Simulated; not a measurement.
# Effective band structure of LaSi2 with random displacements of 0.16 Å, part 3 of 3

How much of the parent's band structure survives atomic motion in LaSi2 with random displacements of 0.16 Å? Spin–orbit coupling is left out of the bands unless a step names it.

DFT, LDA+U, plane-wave PAW, default files, scalar-relativistic.

So far. Step 2 (Unfolding onto the small cell): At the Fermi level the DOS is 11.46 states/eV a cell, and on the broadened curves La 5d holds 40 % of the total there. Step 3 (The host crystal): At the Fermi level the DOS is 3.01 states/eV a cell, and on the broadened curves La 5d holds 38 % of the total there.

## 4. Another try

In this try the input is made faulty on purpose, to show what that does.

This step: DFT, LDA+U, plane-wave PAW, default files, scalar-relativistic; changed: scf.mixing = {"algorithm": "broyden", "beta": 1.0, "ndim": 1, "preconditioner": "none"}, scf.max_iter = 50.

System of this step: LaSi2. The cell holds 24 atoms: 8 La and 16 Si. Its edges and angles: a = 6.054 Å, b = 9.648 Å, c = 9.648 Å, α = 90.9°, β = 71.7°, γ = 71.7°. It derives from LaSi2. How the cell was made: thermal; rms displacement (Å): 0.16.

File input.yaml:

```yaml
crystal:
  lattice:
    - [4.281, 4.281, 0.0]
    - [6.4215, -2.1405, 6.875]
    - [6.4215, -2.1405, -6.875]
  atoms:
    - { symbol: La, position: [0.3901610137, 0.1246519789, 0.620212056] }
    - { symbol: La, position: [0.6326219966, 0.3660849549, 0.8600872361] }
    - { symbol: La, position: [0.8815079746, 0.6214178146, 0.116519232] }
    - { symbol: La, position: [0.1270466829, 0.8801063424, 0.372760425] }
    - { symbol: La, position: [0.9933907006, 0.9936669934, 0.000144997] }
    - { symbol: La, position: [0.2538733448, 0.2510514156, 0.2549810152] }
    - { symbol: La, position: [0.4916196675, 0.4972241005, 0.4971146979] }
    - { symbol: La, position: [0.7694558735, 0.7482958089, 0.7347689422] }
    - { symbol: Si, position: [0.9548034823, 0.578390722, 0.4127390499] }
    - { symbol: Si, position: [0.2511799933, 0.8320299982, 0.6611099487] }
    - { symbol: Si, position: [0.4934282487, 0.0988867473, 0.9359604428] }
    - { symbol: Si, position: [0.7714857948, 0.3459857737, 0.1690765125] }
    - { symbol: Si, position: [0.0955553689, 0.4662428468, 0.7959927042] }
    - { symbol: Si, position: [0.3557250941, 0.7116189832, 0.0527991687] }
    - { symbol: Si, position: [0.6093218664, 0.9630476519, 0.2963680578] }
    - { symbol: Si, position: [0.8760910004, 0.2059217176, 0.5447245132] }
    - { symbol: Si, position: [0.1426252936, 0.2915511046, 0.9552400214] }
    - { symbol: Si, position: [0.382426802, 0.529270299, 0.2040079055] }
    - { symbol: Si, position: [0.612397275, 0.8076680867, 0.4633808341] }
    - { symbol: Si, position: [0.8546825025, 0.0455193309, 0.717737046] }
    - { symbol: Si, position: [0.0047066052, 0.408221681, 0.5894188668] }
    - { symbol: Si, position: [0.2472562338, 0.6558138254, 0.8300853138] }
    - { symbol: Si, position: [0.513562211, 0.9020962094, 0.0922501662] }
    - { symbol: Si, position: [0.7711915143, 0.1587670412, 0.3307647652] }
kpoints:
  mp_grid: { grid: [6, 4, 4] }
scf:
  occupations: { method: fermi_dirac, width: 0.05 }
  n_extra_bands: 25
  mixing: { algorithm: broyden, beta: 1.0, ndim: 1, preconditioner: none }
  max_iter: 50
hamiltonian:
  xc: lda
  pseudopotentials: { kind: paw }
  hubbard: [{ species: La, l: f, u_eff: 6 }]
output:
  forces: true
  stress: true
  eigenstates:
    kpoints:
      - [0.0, 0.0, 0.0]
      - [0.16666667, 0.08333333, 0.08333333]
      - [0.33333333, 0.16666667, 0.16666667]
      - [0.5, 0.25, 0.25]
      - [-0.33333333, 0.33333333, 0.33333333]
      - [-0.16666667, 0.41666667, 0.41666667]
      # [... 13 more points ...]
      - [0.338649, 0.0079735, 0.0079735]
      - [0.451532, 0.177298, 0.177298]
    e_range: [-9.0, 4.0]
    unfold: { supercell_matrix: [[1, 1, 2], [0, 2, 1], [-1, 1, 1]] }
```

Command:

```
dft run input.yaml --threads 4 --pin off --max-ram 10240MiB --backend cpu --events-out ev --progress --plain --runs-dir out
```

Numbers of over 12 decimals in the logs are rounded to 6 here.

Log:

```text
La: projections on atomic orbitals take those of the free atom [Kr 4d10] 4f0 5s2 5p6 5d1 6s2, of charge +0.00 (hamiltonian.pseudopotentials.projection_atoms); the dataset's partial waves leave at most 1.9e-5 of an orbital's norm unspanned inside its sphere
Si: projections on atomic orbitals take those of the free atom [Ne] 3s2 3p2, of charge +0.00 (hamiltonian.pseudopotentials.projection_atoms); the dataset's partial waves leave at most 6.1e-8 of an orbital's norm unspanned inside its sphere
scf.n_extra_bands = 25 over 76 filled bands (N_el = 152.0): the run solves 101 bands
Engine: dft, aarch64-unknown-linux-gnu
Pseudopotentials: kind: paw
Pseudopotential: La, paw, valence charge 11, recommended cutoff 420 eV (normal), La.paw
Pseudopotential: Si, paw, valence charge 4, recommended cutoff 420 eV (normal), Si.paw
Functional definition: SPW92
  exchange = slater_x
  correlation = pw_c
Crystal: 24 atoms, lattice volume = 503.991 Å³
Basis set: ecut = 420 eV, 9833 PW (Γ)
Bands: 101, of which v1, the nominal top of the filled ones, is band 76 counted from 1 (75 counted from 0)
Symmetry: 1 space group operations
Space group: P1 (ITA 1), of the structure as read, at distance tolerance 8.0e-5 Å
k-points: 52 of 96 (time reversal used)
Non-local potential: La, projectors of the file, l = 0: 3, l = 1: 2, l = 2: 2, l = 3: 3
Non-local potential: Si, projectors of the file, l = 0: 2, l = 1: 2, l = 2: 2
PAW form: soft (Blöchl's): semilocal exchange-correlation on the pseudo side does not see the compensation charge
PAW frozen core: La, regenerated for the run's functional, and the local potential with it (the file was generated under x = pbe(κ = 0.804, μ = 0.219515), c = pbe(β = 0.066725))
PAW frozen core: Si, regenerated for the run's functional, and the local potential with it (the file was generated under x = pbe(κ = 0.804, μ = 0.219515), c = pbe(β = 0.066725))
PAW one-centre angular grid: La, 590 points (default); XC on 64 Gauss nodes
PAW one-centre angular grid: Si, 110 points (default); XC on 64 Gauss nodes
Initial density: superposition of atomic densities (chi_scale 0.1, normalization cell, long waves of neutral atoms under a Hubbard term (reshape's long-wave potential 0.01 eV rms, cloud 3.18 Å wide))
Initial wavefunctions: pseudopotential atomic-orbital guess
Functional: x = slater, c = lda
iter 1 solved again at ethr=2.08e-3 eV; its pass at ethr=3.10e-3 eV (dr2=3.17e0 eV) is discarded
SCF iter   1: F=—  HF=-58361.229424 eV  |F-HF|=—  |Δ(HF+E_count)|=         —  Δρ=2.35e-2  dr2=3.18e0  ethr=2.08e-3  ⟨swp⟩=2.2  Hψ=33506  notcnv=0
SCF iter   2: F=—  HF=-58364.884150 eV  |F-HF|=—  |Δ(HF+E_count)|=    3.65e0  Δρ=2.48e-2  dr2=3.56e1  ethr=2.08e-3  ⟨swp⟩=5.2  Hψ=19707  notcnv=0  defer=473  κ⁻¹=1.0e0(r=1)
SCF iter   3: F=—  HF=-58361.896712 eV  |F-HF|=—  |Δ(HF+E_count)|=    2.99e0  Δρ=1.41e-2  dr2=1.40e1  ethr=2.08e-3  ⟨swp⟩=5.7  Hψ=18797  notcnv=0  defer=479  κ⁻¹=1.0e0(r=1)
SCF iter   4: F=—  HF=-58365.494298 eV  |F-HF|=—  |Δ(HF+E_count)|=    3.60e0  Δρ=2.72e-2  dr2=3.31e1  ethr=2.08e-3  ⟨swp⟩=7.2  Hψ=19299  notcnv=0  defer=500  κ⁻¹=1.0e0(r=1)
SCF iter   5: F=—  HF=-58379.615706 eV  |F-HF|=—  |Δ(HF+E_count)|=    1.41e1  Δρ=5.11e-2  dr2=1.59e2  ethr=2.08e-3  ⟨swp⟩=15.8  Hψ=31658  notcnv=0  defer=571  κ⁻¹=1.0e0(r=1)
SCF iter   6: F=—  HF=-58538.145790 eV  |F-HF|=—  |Δ(HF+E_count)|=    1.59e2  Δρ=3.93e-1  dr2=3.35e3  ethr=2.08e-3  ⟨swp⟩=19.5  Hψ=68405  notcnv=0  defer=542  κ⁻¹=1.0e0(r=1)
SCF iter   7: F=—  HF=-58834.158139 eV  |F-HF|=—  |Δ(HF+E_count)|=    2.96e2  Δρ=5.63e-1  dr2=6.69e3  ethr=2.08e-3  ⟨swp⟩=20.1  Hψ=83824  notcnv=0  defer=381  κ⁻¹=1.0e0(r=1)
SCF iter   8: F=—  HF=-68010.684170 eV  |F-HF|=—  |Δ(HF+E_count)|=    9.18e3  Δρ=1.01e0  dr2=3.29e4  ethr=2.08e-3  ⟨swp⟩=29.7  Hψ=161064  notcnv=0  defer=1008  κ⁻¹=1.0e0(r=1)
SCF iter   9: F=—  HF=-69994.991499 eV  |F-HF|=—  |Δ(HF+E_count)|=    1.98e3  Δρ=1.30e0  dr2=4.51e4  ethr=2.08e-3  ⟨swp⟩=31.6  Hψ=183549  notcnv=1  defer=1217  κ⁻¹=1.0e0(r=1)
SCF iter  10: F=—  HF=-84705.938690 eV  |F-HF|=—  |Δ(HF+E_count)|=    1.47e4  Δρ=1.63e0  dr2=7.17e4  ethr=2.08e-3  ⟨swp⟩=36.1  Hψ=193667  notcnv=0  defer=1203  κ⁻¹=1.0e0(r=1)
```

It took 8.5 min on 4 threads of Arm Neoverse V2, shared host; peak memory 4.1 GiB.

Residual by cycle:

cycle, log10 residual and a bar from the least value:
```
        1        0.5 
        2        1.6 #######
        3        1.1 ####
        4        1.5 #######
        5        2.2 ############
        6        3.5 #####################
        7        3.8 #######################
        8        4.5 ############################
        9        4.7 #############################
       10        4.9 ##############################
```

The run was cut off at its time limit.

After 10 cycles the residual stands at 71700.

The fault put into the input: mixing far too strong (scf.mixing).

## 5. Outcome

```
least gap of the main run, on its meshes and path                                                       : under 0.05 eV or none
weight of the stored levels near the edges (6 eV each way at most) held by levels of under half a state : 42 %, in 24.2 levels a point
strongest listed peak within 13 eV of the zero, at 1486.7 eV                                            : 2.0 eV binding, mostly La 5d
strongest listed peak within 13 eV of the zero, at 21.2 eV                                              : 2.0 eV binding, mostly La 5d
```

In LaSi2 with random displacements of 0.16 Å, 24 % of the unfolded weight of the stored levels near the edges (6 eV each way at most) lies in levels of weight 0.8 or more, which follow one band of the small cell, and 42 % in levels under 0.5 (counting the strongest levels, 40 or so a point); close or degenerate levels can share a band's weight without a visible splitting, and the cell has no clear gap on its mesh. At 21.2 eV the valence spectrum has its highest listed peaks within 10.8 eV at 0.4 eV (La 5d), 2.0 eV (La 5d) and 4.0 eV (La 5d). At 1486.7 eV the valence spectrum has its highest listed peaks within 13 eV at 0.4 eV (La 5d), 2.0 eV (La 5d), 4.0 eV (mixed, La 5d leading), 8.1 eV (Si 3s) and 10.0 eV (Si 3s), and the deeper La 5p line at 16.7 eV is higher still (without the spin–orbit splitting that a measurement shows). The shell named is the one with most of the intensity, cross sections included, not always the one with most states there. Spin–orbit coupling is left out, which matters for the heavy atoms here. Point labels of the unfolded spectra are those of the small cell's ideal zone; band tables of other cells use their own zones, and a strained cell shifts the points a little. One cell of 24 atoms and one direction of each star were sampled; over many such cells the split levels would merge into broadened bands.

[Logs are printed without paths, hosts, clocks, repeated set-up lines and the standing remarks that a program may print on its own settings, such as how far it seeks lower states.]

[Hosts, paths, dates, database ids (printed as entryN), source tags and the programs' standing remarks are cut or masked in the printed files.]

[Maps of the electrostatic potential energy from the program leave out the sawtooth potential of an applied field or a dipole correction, so their vacuum need not be flat; work functions include it.]
